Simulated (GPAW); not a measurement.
**KCl (Sylvite): changed settings of a GW run in GPAW**

What do changed inputs do to GW on KCl (Sylvite)?

Method: PBE and many-body steps on it, plane waves, in GPAW 26.7.0.

**1. The structure**

It takes space group Fm-3m (No. 225, cubic). The conventional cell has a = 6.293 Å, b = 6.293 Å, c = 6.293 Å, α = 90.00°, β = 90.00°, γ = 90.00°. Nearest to K lie 6 Cl at 3.15 Å. Nearest to Cl lie 6 K at 3.15 Å. Farther neighbours and most contacts between anions are not listed.

As a file:

```cif
data_structure
_symmetry_space_group_name_H-M 'Fm-3m'
_symmetry_Int_Tables_number 225
_cell_length_a 6.2929
_cell_length_b 6.2929
_cell_length_c 6.2929
_cell_angle_alpha 90.000
_cell_angle_beta 90.000
_cell_angle_gamma 90.000
_cell_volume 249.21
loop_
_atom_site_label
_atom_site_type_symbol
_atom_site_symmetry_multiplicity
_atom_site_Wyckoff_symbol
_atom_site_fract_x
_atom_site_fract_y
_atom_site_fract_z
_atom_site_occupancy
K1 K 4 a 0.00000 0.00000 0.00000 1
Cl1 Cl 4 b 0.50000 0.00000 0.00000 1
```

The cell and positions come from the Crystallography Open Database and are kept as given unless a step says otherwise.

**2. Base**

This step: GPAW 26.7.0; G0W0 on PBE, plane waves, PAW.

Now the one-shot GW correction: screening in the RPA, then the self-energy of the levels asked for.

Input file run.py:

```python
import json
import numpy as np
from gpaw.mpi import world
from gpaw.response.g0w0 import G0W0

gw = G0W0('full.gpw',
    filename='gw',
    kpts=[0],
    bands=(6, 10),
    ecut=90,
    nbands=120,
    integrate_gamma='WS',
    ppa=True)
gw.calculate()
res = {mode: {k: v for k, v in r.items() if k != 'sigma_eskwn'}
       for mode, r in gw.all_results.items()}

if world.rank == 0:
    with open('result.json', 'w') as f:
        json.dump(res, f, default=lambda x: x.tolist())
```

Launch:

```
$ mpirun -n 4 gpaw python run.py
```

Numbers of over 12 decimals in the logs are rounded to 6 here.

The program printed:

```text
Using integrator: PointIntegrator
FrequencyGridDescriptor(from 0.000+0.000j to 0.000+27.211j eV, 2 points)
Nonperiodic BCs:  [False False False]
Using integrator: PointIntegrator
FrequencyGridDescriptor(from 0.000+0.000j to 0.000+27.211j eV, 2 points)
Nonperiodic BCs:  [False False False]
  ___  _ _ _
 |   || | | |
 | | || | | |
 |__ ||_____|
 |___|

BZ k-points: Symmetries present (total): 48

  [... matrices ...]
64 k-points: 4 x 4 x 4 Monkhorst-Pack grid + [1/8,1/8,1/8]
8 k-points in the irreducible part of the Brillouin zone
       k-points in crystal coordinates                weights
   0:     0.00000000    0.00000000    0.00000000          1/64
   1:     0.25000000    0.25000000    0.00000000          6/64
   2:     0.25000000    0.25000000    0.25000000          8/64
   3:     0.50000000    0.25000000   -0.25000000          6/64
   4:     0.50000000    0.25000000    0.25000000         12/64
   5:     0.50000000    0.50000000    0.00000000          3/64
   6:     0.50000000    0.50000000    0.25000000         24/64
   7:     0.50000000    0.50000000    0.50000000          4/64

Distributing spins, k-points and bands (1 x 1 x 4) over 4 processes
Number of blocks: 1

Quasi particle states:
k-points (IBZ indices): [0]
Band range: (6, 10)
  [... matrices ...]
Computational parameters:
Plane wave cut-off: 90 eV
Number of bands: 120
Coulomb cutoff: None
Broadening: 0.1 eV

fxc modes: GW
Kernel: RPA
Using Godby-Needs plasmon-pole approximation:
  Fitting energy: i*E0, E0 = 1.000 Hartree
Summing all q:

Calculating screened Coulomb potential
No Coulomb truncation
FrequencyGridDescriptor(from 0.000+0.000j to 0.000+27.211j eV, 2 points)
Removing empty qpoint cache files...

Calculating chi0 body with:
    Ground state adapter containing:
    Number of spins: 1
    Number of kpoints: 64
    Number of irreducible kpoints: 8
    Number of completely occupied states: 8
    Number of partially occupied states: 8
    Occupied states memory: 1.6875 M / cpu

    Linear response parametrization:
    q_c: [0.0, 0.0, 0.0]
    Number of frequency points: 2
    Planewave cutoff: 90.0
    Number of bands: 120
    Number of planewaves: 113
    Broadening (eta): 1e-06
    comm.size: 4
    kncomm.size: 4
    blockcomm.size: 1

    Memory estimate of potentially large arrays:
        chi0_wGG: 0.389679 M / cpu
Integrating chi0 body.

Symmetries of q_c:
    Direct symmetries (Uq -> q): 48
    Indirect symmetries (TUq -> q): 0
In total 48 allowed symmetries.

  [... matrices ...]
8 groups of equivalent kpoints. 87.5% reduction.

Integral kind: response function
Integrating chi0 head and wings.

Symmetries of q_c:
    Direct symmetries (Uq -> q): 48
    Indirect symmetries (TUq -> q): 0
In total 48 allowed symmetries.

  [... matrices ...]
8 groups of equivalent kpoints. 87.5% reduction.

Integral kind: response function wings

Calculating chi0 body with:
    Ground state adapter containing:
    Number of spins: 1
    Number of kpoints: 64
    Number of irreducible kpoints: 8
    Number of completely occupied states: 8
    Number of partially occupied states: 8
    Occupied states memory: 1.6875 M / cpu

    Linear response parametrization:
[... the further q-points ...]

Results:
f:      Occupation numbers
eps:     KS-eigenvalues [eV]
vxc:     KS vxc [eV]
exx:     Exact exchange [eV]
sigma:   Self-energies [eV]
dsigma:  Self-energy derivatives
Z:       Renormalization factors
qp:      QP-energies [eV]

k-point 0 (0): (0.000, 0.000, 0.000)                GW
band       f     eps     vxc     exx   sigma  dsigma       Z      qp
                                                                   GW
   6   1.000  -0.329 -16.355 -20.768   2.070  -0.221   0.819  -2.248
   7   1.000  -0.329 -16.355 -20.768   2.070  -0.221   0.819  -2.248
   8   0.000   4.865  -7.907  -4.229  -2.852  -0.136   0.880   5.592
   9   0.000   8.030  -9.268  -4.312  -2.971  -0.141   0.877   9.770
```

It took 26 s on 4 MPI ranks of Arm Neoverse V1, shared host; peak memory 1.2 GiB; 1.7 min of CPU time.

This step gave:

```yaml
g0w0_gap_on_the_points_computed: 7.840 eV
least_direct_g0w0_gap_on_the_computed_points: 7.840 eV
z_at_the_valence_top: 0.8193
z_at_the_conduction_bottom: 0.8799
starting_gap_on_the_mesh: 5.194 eV
k_of_the_valence_top: 0, 0, 0
k_of_the_conduction_bottom: 0, 0, 0
```

The gap on the mesh goes from 5.19 eV to 7.84 eV, a correction of +2.65 eV.

**3. Correction for sheets without truncation**

run.py, as its differences from that of step 2:

```diff
@@ -9,6 +9,7 @@
     bands=(6, 10),
-    ecut=90,
-    nbands=120,
-    integrate_gamma='WS',
-    ppa=True)
+    ecut=120,
+    nbands=185,
+    integrate_gamma='sphere',
+    ppa=True,
+    q0_correction=True)
 gw.calculate()
```

Launch:

```
$ mpirun -n 4 gpaw python run.py
```

The program printed:

```text
Using integrator: PointIntegrator
FrequencyGridDescriptor(from 0.000+0.000j to 0.000+27.211j eV, 2 points)
Nonperiodic BCs:  [False False False]
Using integrator: PointIntegrator
FrequencyGridDescriptor(from 0.000+0.000j to 0.000+27.211j eV, 2 points)
Nonperiodic BCs:  [False False False]

--- the script ended with ---
AssertionError
```

The job ended after 13 s (4 MPI ranks; peak memory 0.55 GiB).

The run stopped with an error after 13 s.

The fault put into this input: correction for sheets without truncation.

**4. The runs together**

Times are wall times on 4 MPI ranks of Arm Neoverse V1, shared host, good to a factor of about two.

```
 run   mesh  bands  screening cutoff (eV)  DFT gap (eV)  gap on the mesh (eV)  direct (eV)  time
base  4×4×4    120                     90         5.194                 7.840        7.840  26 s
```

**5. Summary of results**

* base: 7.840 eV
* known limits: not at the basis limit

In words: Bands and cutoff are finite, so the gap is not at the basis limit. The miss can reach some tenths of an eV and take either sign; the mesh is an error of its own. These stock PAW sets were not made for GW. In the G0W0 run levels were corrected at 1 k point alone, so a gap called «on the mesh» is the least over those, and an edge elsewhere would be missed.

[Paths, hosts, dates, memory and timing lines, banners, echoed tables and standing remarks are left out of the program output.]

[Logs are printed without paths, hosts, clocks, repeated set-up lines and the standing remarks that a program may print on its own settings, such as how far it seeks lower states.]

[Runs of the session that timed out or met a known fault of the program may be left out.]

[Hosts, paths, dates, database ids (printed as entryN), source tags and the programs' standing remarks are cut or masked in the printed files.]
